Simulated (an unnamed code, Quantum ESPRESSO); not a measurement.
# Equation of state of rock salt VN

How stiff is rock salt VN under hydrostatic load? Each row scales the relaxed cell evenly and relaxes the atoms. The symmetry of the cell is held, so distortions that would lower it, which this phase may prefer, aren't tested. The phase is followed to these pressures whether or not it stays the stable one.

Calculated with the unnamed code, PBEsol, PAW files of the set soft_1, cutoff 600 eV, Fermi–Dirac smearing 0.05 eV, k-mesh 18×18×18, no spin polarisation, no spin-orbit coupling.

Reference cell, relaxed at zero pressure with PBEsol (Fm-3m): a = 2.8803 Å, b = 2.8803 Å, c = 2.8803 Å, α = 60.00°, β = 60.00°, γ = 60.00°.

```csv
atom,x,y,z
V,0.0000,0.0000,0.0000
N,0.5000,0.5000,0.5000
```

```csv
V (Å³/atom),V/V0,P (GPa),E − E0 (meV/atom)
7.9414,0.9400,24.349,36.5
8.1104,0.9600,15.350,15.6
8.6173,1.0200,−6.549,3.5
8.7862,1.0400,−12.428,13.6
8.9552,1.0600,−17.712,29.5
```

V0 = 8.4483 Å³ an atom, where the residual pressure P0 is −0.011 GPa. **Question.** Fit the Birch–Murnaghan law and give the pressure and the energy at V = 8.2793 Å³ an atom, a row left out above.

With the Eulerian strain f = ½[(V0/V)^(2/3) − 1] and F = (P − P0)/[3f(1 + 2f)^(5/2)], the third-order law is the line F = B0 + (3/2) B0 (B′ − 4) f.

```csv
f,F (GPa)
0.02106,347.84
0.01379,346.82
−0.00656,343.43
−0.01290,342.45
−0.01905,341.31
```

A straight line through the 5 rows: the means are −0.000732 for f and 344.37 for F, Σ(Δx)² = 0.001203 and ΣΔxΔy = 0.1961, so the slope is 0.1961/0.001203 = 162.95 and the intercept 344.37 − (162.95)(−0.000732) = 344.49.

Hence B0 = 344.5 GPa and B′ = 4 + (163.0)/(1.5 × 344.5) = 4.32. For the withheld volume f = 0.00678, F = 345.59 GPa and P = 7.26 GPa. The run itself gives 7.26 GPa, so the estimate misses by 0.00 GPa, a rounding's worth.

Integrating the same law gives E − E0 = (9/2) B0 V0 f²[1 + (B′ − 4) f] + P0(V0 − V), with 1 GPa Å³ = 6.2415 meV: 3.8 meV an atom. The run itself gives 3.8 meV, so the estimate misses by 0.0 meV, a rounding's worth.

The same fit over all rows at other levels or in other programs gives B0 = 344 GPa with PBEsol (Quantum ESPRESSO, GBRV).

Measured volume: 8.824 Å³ an atom (doi:10.3390/min10020150, 293 K), so V0 is −4.3 % off. A stiffness follows the volume as d ln B/d ln V = −B′, which moves B0 by about −17 % when it is taken at the measured volume.

The calculation is for a static lattice, while measurements hold thermal and zero-point motion.

Wall times in the study that this comes from, which may hold more runs than are used here (PBEsol, VN, 2 atoms, k-mesh 18×18×18), on shared hosts:

| program | run | cutoff | hardware | runs | wall time |
| --- | --- | --- | --- | --- | --- |
| unnamed code | cell relaxation | 600 eV | 4 threads of Arm Neoverse V2 | 1 | 4.5 s |
| unnamed code | relaxation of atoms | 600 eV | 4 threads of Arm Neoverse V2 | 7 | 1.1 to 1.8 s each |

[Logs are printed without paths, hosts, clocks, repeated set-up lines and the standing remarks that a program may print on its own settings, such as how far it seeks lower states.]

[This study's Quantum ESPRESSO runs used version 7.5.]
